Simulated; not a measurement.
## Ag3O4 (P2_1/c): relaxation for a chemical potential

Aim: the relaxed structure and energy per atom of Ag3O4 (P2_1/c), a reference for formation energies.

Method: plane-wave PAW DFT, PBEsol; relaxation of a reference phase for chemical potentials; PAW set soft_1.

## 1. Set-up

Symmetry: P2_1/c, No. 14, monoclinic system. Conventional cell: a = 3.601 Å, b = 9.232 Å, c = 5.676 Å, α = 90.00°, β = 104.60°, γ = 90.00°. Nearest to Ag lie 4 O at 2.03 to 2.07 Å. Nearest to Ag lie 4 O at 2.03 to 2.04 Å. O has 3 Ag at 2.03 to 2.05 Å nearest. O has 3 Ag at 2.04 to 2.07 Å nearest. Farther neighbours and most contacts between anions are not listed.

## 2. Reference phase

Lattice and positions are set free, within the symmetry that the program keeps.

The input, pbesol/input.yaml:

```yaml
crystal:
  lattice:
    - [3.6010305, 0.0, 0.0]
    - [0.0, 9.2317122, 0.0]
    - [-1.4311808, 0.0, 5.4929131]
  atoms:
    - { symbol: Ag, position: [0.78679778, 0.14161447, 0.04917468] }
    - { symbol: Ag, position: [0.21320222, 0.64161447, 0.45082532] }
    - { symbol: Ag, position: [0.21320222, 0.85838553, 0.95082532] }
    - { symbol: Ag, position: [0.78679778, 0.35838553, 0.54917468] }
    - { symbol: Ag, position: [0.5, 0.5, 0.0] }
    - { symbol: Ag, position: [0.5, 0.0, 0.5] }
    - { symbol: O, position: [0.54624199, 0.30896942, 0.83092406] }
    - { symbol: O, position: [0.45375801, 0.80896942, 0.66907594] }
    - { symbol: O, position: [0.45375801, 0.69103058, 0.16907594] }
    - { symbol: O, position: [0.54624199, 0.19103058, 0.33092406] }
    - { symbol: O, position: [0.9751924, 0.04469804, 0.773479] }
    - { symbol: O, position: [0.0248076, 0.54469804, 0.726521] }
    - { symbol: O, position: [0.9751924, 0.45530196, 0.273479] }
    - { symbol: O, position: [0.0248076, 0.95530196, 0.226521] }
basis:
  ecutwfc: 420
  xc_grid: 2
hamiltonian:
  xc: pbesol
  pseudopotentials: { kind: paw, paw: { folder: soft_1 }, xc_functional: pbe }
kpoints:
  mp_grid: { grid: [11, 5, 7] }
scf:
  occupations: { method: fermi_dirac, width: 0.05 }
  max_iter: 150
output:
  forces: true
  stress: true
relax:
  f_tol: 0.01
  max_steps: 60
  cell: {}
checkpoint:
  write: "../pbesol.run"
  compress: false
  write_wavefunctions: false
  write_every: 100000
```

Run with:

```console
$ dft run input.yaml --threads 4 --pin off --max-ram 15073MiB --backend cpu --events-out ev --progress --plain --runs-dir out
```

Numbers of over 12 decimals in the logs are rounded to 6 here.

What it wrote:

```text
[... repeated set-up lines and file paths are left out, and long positions are rounded to six places ...]
Engine: dft, aarch64-unknown-linux-gnu
Pseudopotentials: kind: paw
Pseudopotential: Ag, paw, valence charge 19, recommended cutoff 420 eV (normal), soft_1/Ag.paw
Pseudopotential: O, paw, valence charge 6, recommended cutoff 420 eV (normal), soft_1/O.paw
Functional definition: PBEsol
  exchange = pbesol_x
  correlation = pbesol_c
Crystal: 14 atoms, lattice volume = 182.605 Å³
Basis set: ecut = 420 eV, 3557 PW (Γ), exchange–correlation on 50×128×80 points (8 copies of the dense FFT grid, shifted against one another)
Bands: 98, of which v1, the nominal top of the filled ones, is band 81 counted from 1 (80 counted from 0)
Symmetry: 4 space group operations
Space group: P21/c (ITA 14), of the structure as read, at distance tolerance 5.7e-5 Å
k-points: 117 of 385
Non-local potential: Ag, projectors of the file, l = 0: 3, l = 1: 2, l = 2: 2, l = 3: 1
Non-local potential: O, projectors of the file, l = 0: 2, l = 1: 2, l = 2: 1
PAW form: soft (Blöchl's): semilocal exchange-correlation on the pseudo side does not see the compensation charge
PAW frozen core: Ag, regenerated for the run's functional, and the local potential with it (the file was generated under x = pbe(κ = 0.804, μ = 0.219515), c = pbe(β = 0.066725))
PAW frozen core: O, regenerated for the run's functional, and the local potential with it (the file was generated under x = pbe(κ = 0.804, μ = 0.219515), c = pbe(β = 0.066725))
PAW one-centre angular grid: Ag, 590 points (default); XC on 64 Gauss nodes
PAW one-centre angular grid: O, 110 points (default); XC on 64 Gauss nodes
Initial density: superposition of atomic densities (chi_scale 0.1, normalization cell, long waves kept (reshape's long-wave potential 0.02 eV rms))
Initial wavefunctions: pseudopotential atomic-orbital guess
Functional: x = pbesol(κ = 0.804, μ = 0.123457), c = pbesol(β = 0.046)
SCF iter   1: F=—  HF=-49601.681875 eV  |F-HF|=—  |Δ(HF+E_count)|=         —  Δρ=6.65e-2  dr2=3.09e0  ethr=3.10e-3  ⟨swp⟩=5.7  Hψ=36968  notcnv=0  defer=116
preconditioner: auto → LDOS  [metal: Δε(μ)=0.001 eV  Ē_g=11.485 eV  σ=0.050 eV  W_gap=0.01  n_scr=62 (ndim 8)  ℏωp=29.3 eV  f_vac=0.034  D(μ)=7.71/eV (n_scr^D=72)  β→1.0]
SCF iter   2: F=—  HF=-49601.366524 eV  |F-HF|=—  |Δ(HF+E_count)|=   3.15e-1  Δρ=2.26e-2  dr2=5.56e-1  ethr=1.91e-3  ⟨swp⟩=2.4  Hψ=21924  notcnv=0  defer=607
SCF iter   3: F=—  HF=-49601.227167 eV  |F-HF|=—  |Δ(HF+E_count)|=   1.39e-1  Δρ=5.62e-3  dr2=5.03e-2  ethr=3.43e-4  ⟨swp⟩=2.1  Hψ=18910  notcnv=0  defer=607
SCF iter   4: F=—  HF=-49601.214512 eV  |F-HF|=—  |Δ(HF+E_count)|=   1.27e-2  Δρ=2.45e-3  dr2=1.12e-2  ethr=3.11e-5  ⟨swp⟩=2.0  Hψ=18490  notcnv=0  defer=608
SCF iter   5: F=—  HF=-49601.212660 eV  |F-HF|=—  |Δ(HF+E_count)|=   1.85e-3  Δρ=1.43e-3  dr2=3.86e-3  ethr=6.93e-6  ⟨swp⟩=2.5  Hψ=18043  notcnv=0  defer=608
SCF iter   6: F=—  HF=-49601.212043 eV  |F-HF|=—  |Δ(HF+E_count)|=   6.18e-4  Δρ=5.08e-4  dr2=4.59e-4  ethr=2.38e-6  ⟨swp⟩=2.5  Hψ=16982  notcnv=0  defer=608
SCF iter   7: F=—  HF=-49601.211957 eV  |F-HF|=—  |Δ(HF+E_count)|=   8.60e-5  Δρ=1.76e-4  dr2=6.83e-5  ethr=2.83e-7  ⟨swp⟩=2.4  Hψ=15984  notcnv=0  defer=608
SCF iter   8: F=—  HF=-49601.211940 eV  |F-HF|=—  |Δ(HF+E_count)|=   1.69e-5  Δρ=5.90e-5  dr2=6.87e-6  ethr=4.22e-8  ⟨swp⟩=2.1  Hψ=17624  notcnv=0  defer=608
SCF iter   9: F=—  HF=-49601.211939 eV  |F-HF|=—  |Δ(HF+E_count)|=   1.20e-6  Δρ=9.46e-6  dr2=1.15e-7  ethr=4.24e-9  ⟨swp⟩=2.7  Hψ=18863  notcnv=0  defer=608
SCF iter  10: F=-49601.211939 eV  HF=-49601.211939 eV  |F-HF|=1.32e-8  |Δ(HF+E_count)|=   2.62e-8  Δρ=3.12e-6  dr2=1.93e-8  ethr=6.17e-11  ⟨swp⟩=3.6  Hψ=32289  notcnv=0
SCF 1 converged in 10 iterations: F = -49601.211939 eV  dr2 = 1.93e-8
  greatest PAW one-centre occupation: 1.002 electrons in one spin orbital (limit 2), on the Ag atom at site 5 (counted from 0), in its partial waves of l = 0
relax step   1: F+E_penalty+E_count = -49601.21193870 eV  Δ(F+E_penalty+E_count) = +0.000e0 eV  max|allowed force component| = 5.150e-2 eV/Å  Δτ_max = 0.0000 Å  P = -1.551 GPa  Ω = 182.605 Å³  (10 SCF iters, dr2 threshold 1.00e-7 eV, accepted)
[... the SCF cycles and remarks between the steps are left out from here to the last step ...]
relax step   2: F+E_penalty+E_count = -49601.22821451 eV  Δ(F+E_penalty+E_count) = -1.628e-2 eV  max|allowed force component| = 2.606e-2 eV/Å  Δτ_max = 0.0105 Å  P = -0.133 GPa  Ω = 180.541 Å³  energy of the carried Pulay correction = +5.174e-3 eV  (6 SCF iters, dr2 threshold 1.40e-6 eV, accepted)
relax step   3: F+E_penalty+E_count = -49601.22915382 eV  Δ(F+E_penalty+E_count) = -9.393e-4 eV  max|allowed force component| = 8.067e-3 eV/Å  Δτ_max = 0.0039 Å  P = +0.011 GPa  Ω = 180.700 Å³  energy of the carried Pulay correction = +4.775e-3 eV  (6 SCF iters, dr2 threshold 2.99e-7 eV, accepted)
relax step   4: F+E_penalty+E_count = -49601.22851803 eV  Δ(F+E_penalty+E_count) = +6.358e-4 eV  max|allowed force component| = 9.645e-3 eV/Å  Δτ_max = 0.0061 Å  P = -0.047 GPa  Ω = 181.073 Å³  energy of the carried Pulay correction = +3.835e-3 eV  (7 SCF iters, dr2 threshold 2.61e-8 eV, accepted)
relax step   5: F+E_penalty+E_count = -49601.22875386 eV  Δ(F+E_penalty+E_count) = -2.358e-4 eV  max|allowed force component| = 3.904e-3 eV/Å  Δτ_max = 0.0025 Å  P = -0.003 GPa  Ω = 181.016 Å³  energy of the carried Pulay correction = +3.978e-3 eV  (6 SCF iters, dr2 threshold 1.42e-8 eV, accepted)
relax step   6: F+E_penalty+E_count = -49601.22549891 eV  Δ(F+E_penalty+E_count) = +3.255e-3 eV  max|allowed force component| = 3.908e-3 eV/Å  Δτ_max = 0.0000 Å  P = -0.032 GPa  Ω = 181.016 Å³  stress off target by 5.99e-2 GPa  SCF on the basis re-selected at this cell (its energy is not comparable with the rows above)  (6 SCF iters)
relax step   7: F+E_penalty+E_count = -49601.22550630 eV  Δ(F+E_penalty+E_count) = -7.390e-6 eV  max|allowed force component| = 7.656e-4 eV/Å  Δτ_max = 0.0017 Å  P = -0.002 GPa  Ω = 181.028 Å³  energy of the carried Pulay correction = -5.594e-5 eV  (6 SCF iters, dr2 threshold 8.97e-9 eV, accepted)
iter 1 solved again at ethr=2.43e-7 eV; its pass at ethr=3.10e-3 eV (dr2=3.93e-4 eV) is discarded
SCF iter   1: F=—  HF=-49601.225472 eV  |F-HF|=—  |Δ(HF+E_count)|=         —  Δρ=2.61e-5  dr2=4.46e-8  ethr=2.43e-7  ⟨swp⟩=3.0  Hψ=67483  notcnv=0
eigensolver tolerance schedule: the retry pair's looser diagonalisation over-reported the residual by 8828.71 of it (diagonalisation noise at 2.24 of the residual, at the tolerance the schedule requests for it); [...]
SCF iter   2: F=—  HF=-49601.225507 eV  |F-HF|=—  |Δ(HF+E_count)|=   3.46e-5  Δρ=2.19e-6  dr2=4.08e-9  ethr=2.75e-11  ⟨swp⟩=2.6  Hψ=21649  notcnv=0
SCF iter   3: F=—  HF=-49601.225507 eV  |F-HF|=—  |Δ(HF+E_count)|=  5.97e-10  Δρ=7.24e-7  dr2=8.67e-10  ethr=2.52e-12  ⟨swp⟩=2.2  Hψ=18035  notcnv=0
SCF iter   4: F=—  HF=-49601.225507 eV  |F-HF|=—  |Δ(HF+E_count)|=  1.67e-10  Δρ=4.34e-7  dr2=3.02e-10  ethr=1.00e-12  ⟨swp⟩=2.1  Hψ=16308  notcnv=0
SCF iter   5: F=-49601.225507 eV  HF=-49601.225507 eV  |F-HF|=1.46e-10  |Δ(HF+E_count)|=  1.96e-10  Δρ=2.66e-7  dr2=8.35e-11  ethr=1.00e-12  ⟨swp⟩=3.6  Hψ=31159  notcnv=0
SCF 8 converged in 5 iterations: F = -49601.225507 eV  dr2 = 8.35e-11
relax step   8: F+E_penalty+E_count = -49601.22550683 eV  Δ(F+E_penalty+E_count) = -5.302e-7 eV  max|allowed force component| = 7.496e-4 eV/Å  Δτ_max = 0.0000 Å  P = -0.001 GPa  Ω = 181.028 Å³  stress off target by 9.53e-3 GPa  SCF on the basis re-selected at this cell (its energy is not comparable with the rows above)  (5 SCF iters)
basis re-selected at this cell: Δ(F+E_penalty+E_count) = -5.302e-7 eV, ΔP = +0.001 GPa vs the last step (what re-selecting the basis moved, of the pressure what is left beyond the Pulay correction that the steps carried, after the strain that the cell walked [...]
SCF converged after 5 iterations
Free energy (F): -49601.225507 eV
Harris-Foulkes:  -49601.225507 eV  (|F-HF|=1.46e-10)
Internal energy: -49601.157526 eV  (E = F + TS)
E sigma→0 (E₀):  -49601.191516 eV
Entropy (-TS):   -0.067981 eV (-4.856 meV/atom)
Fermi energy:    10.884274 eV
--- Per-component energies (eV) ---
  E_band       = -2036.894258
  E_kinetic    = 4111.004013
  E_local      = -18037.966709  (includes V_loc(G=0)·N_el)
  E_nonlocal   = 626.415170
  E_hartree    = 8240.899130
  E_xc         = -1502.709305
  E_vxc        = -1916.142377  (∫ρ·V_xc dr)
  E_paw        = -24556.461600  (= ΣΔE_a)
  E_vpaw       = -3302.011416  (= ΣTr[D̂ρ^β])
  E_aug_tail   = 0.008299  (compensation charges beyond the density's cutoff)
  E_ewald      = -18484.565267
  E_core_change = 2.218744  (= ΣΔE_core)
  E_smearing   = -0.067981  (= −TS)
  E_closure    = 0.000000  (closes the sum)
  Σ components = -49601.225507   (vs F -49601.225507, Δ=0.00e0)
--- Forces (eV/Å), atoms counted from 1 ---
  atom   1  Ag     0.00011228    -0.00028917    -0.00012992
  atom   2  Ag    -0.00011228    -0.00028917     0.00012992
  atom   3  Ag    -0.00011228     0.00028917     0.00012992
  atom   4  Ag     0.00011228     0.00028917    -0.00012992
  atom   5  Ag     0.00000000     0.00000000     0.00000000
  atom   6  Ag    -0.00000000    -0.00000000     0.00000000
  atom   7  O      0.00013210     0.00024331    -0.00051808
  atom   8  O     -0.00013210     0.00024331     0.00051808
  atom   9  O     -0.00013210    -0.00024331     0.00051808
  atom  10  O      0.00013210    -0.00024331    -0.00051808
  atom  11  O     -0.00074961     0.00037910    -0.00040366
  atom  12  O      0.00074961     0.00037910     0.00040366
  atom  13  O     -0.00074961    -0.00037910    -0.00040366
  atom  14  O      0.00074961    -0.00037910     0.00040366
  max |Σ_I F_I| component: 0.00e0 eV/Å
--- Stress (GPa, compression-positive) ---
        0.006640       0.000000      -0.000294
        0.000000      -0.000999       0.000000
       -0.000294       0.000000      -0.009521
  P = ⅓ Tr σ = -0.0013 GPa (-0.013 kbar)
--- Relaxed structure (6 steps of the walk, 6 accepted, 2 SCFs on fresh bases) ---
  F+E_penalty+E_count = -49601.22550683 eV   max|allowed force component| = 7.496e-4 eV/Å   (the final SCF, on the basis selected at the relaxed cell)
  cell:  # Å, volume = 181.0282 Å³
    - [3.629000, -7.217862004322694e-19, 0.00650127]
    - [-1.8503932339151886e-18, 9.166217, 1.6743005615385656e-17]
    - [-1.432380, 1.0249032909296583e-17, 5.439568]
  atoms:
    - { symbol: Ag, position: [0.785879, 0.141008, 0.049275] }
    - { symbol: Ag, position: [0.214121, 0.641008, 0.450725] }
    - { symbol: Ag, position: [0.214121, 0.858992, 0.950725] }
    - { symbol: Ag, position: [0.785879, 0.358992, 0.549275] }
    - { symbol: Ag, position: [0.500000, 0.500000, 0.0] }
    - { symbol: Ag, position: [0.500000, 0, 0.500000] }
    - { symbol: O, position: [0.543568, 0.308378, 0.829435] }
    - { symbol: O, position: [0.456432, 0.808378, 0.670565] }
    - { symbol: O, position: [0.456432, 0.691622, 0.170565] }
    - { symbol: O, position: [0.543568, 0.191622, 0.329435] }
    - { symbol: O, position: [0.974197, 0.045251, 0.771645] }
    - { symbol: O, position: [0.025803, 0.545251, 0.728355] }
    - { symbol: O, position: [0.974197, 0.454749, 0.271645] }
    - { symbol: O, position: [0.025803, 0.954749, 0.228355] }
```

The job ended after 4 min (4 threads of Arm Neoverse V1, shared host; peak memory 1.6 GiB; 16 min of CPU time).

Relaxation path:

```csv
step,energy less that of the first step (eV),largest force component (eV/Å),pressure (GPa),volume (Å³)
1,0.0000,0.0515,-1.55,182.60
2,-0.0163,0.0261,-0.13,180.54
3,-0.0172,0.0081,0.01,180.70
4,-0.0166,0.0096,-0.05,181.07
5,-0.0168,0.0039,0.00,181.02
6,-0.0136,0.0039,-0.03,181.02
7,-0.0136,0.0008,0.00,181.03
8*,-0.0136,0.0008,0.00,181.03
```

Relaxation steps marked * repeat the geometry before them on a plane-wave basis chosen anew for their cell, so energy and pressure can jump there. The log counts 2 steps on a newly chosen plane-wave basis, not all of them marked here; energy and pressure can jump at such steps.

The run keeps the 4 symmetry operations that it works with, so distortions that break them were not tested.

```csv
cell as run,before,after,change
a (Å),3.601,3.629,+0.8 %
b (Å),9.232,9.166,-0.7 %
c (Å),5.676,5.625,-0.9 %
β (°),104.60,104.65,+0.0 %
volume (Å³/atom),13.04,12.93,-0.9 %
```

The atoms that moved most (Å, as changes of fractional coordinates times the final cell):

```csv
atom,dx,dy,dz,length
O7,-0.008,-0.005,-0.008,0.012
O8,0.008,-0.005,0.008,0.012
O10,-0.008,0.005,-0.008,0.012
O9,0.008,0.005,0.008,0.012
O14,0.001,-0.005,0.010,0.011
O13,-0.001,-0.005,-0.010,0.011
O11,-0.001,0.005,-0.010,0.011
O12,0.001,0.005,0.010,0.011
```

Final coordinates:

```xyz
14
Lattice="3.6290 0.0000 0.0065 0.0000 9.1662 0.0000 -1.4324 0.0000 5.4396" Properties=species:S:1:pos:R:3 pbc="T T T"
Ag    2.7814    1.2925    0.2731
Ag    0.1314    5.8756    2.4531
Ag   -0.5848    7.8737    5.1729
Ag    2.0652    3.2906    2.9929
Ag    1.8145    4.5831    0.0033
Ag    1.0983    0.0000    2.7230
O     0.7845    2.8267    4.5153
O     0.6959    7.4098    3.6506
O     1.4121    6.3396    0.9308
O     1.5007    1.7564    1.7955
O     2.4301    0.4148    4.2038
O    -0.9496    4.9979    3.9621
O     3.1463    4.1683    1.4840
O    -0.2335    8.7514    1.2423
```

Numbers from this step:

| Property | Result |
| --- | --- |
| energy per atom on the program's zero | -3542.9423 eV |

The relaxation ends with a largest force component of 7.5e-4 eV/Å and a pressure of 0.00 GPa.

## 3. Outcome

```json
{"formation energy from Ag (fcc) and O (O2 molecule)": "-0.073 eV/atom", "volume per atom, start and end": "13.04 and 12.93 Å³", "cell vectors at the end, lengths": "3.629, 9.166, 5.625 Å"}
```

What this shows: The cell shrank by 0.9 % in volume. From the first step to the last the energy fell by 0.014 eV, across changes of basis, and the largest move was 0.012 Å (O7 and 3 other atoms alike). The energy per atom is on the program's own zero and has a meaning only in differences between runs alike.

[Logs are printed without paths, hosts, clocks, repeated set-up lines and the standing remarks that a program may print on its own settings, such as how far it seeks lower states.]

[Elemental Th, Pa, Ac and Ra were run at their measured lattice, without relaxation.]

[Hosts, paths, dates, database ids (printed as entryN), source tags and the programs' standing remarks are cut or masked in the printed files.]
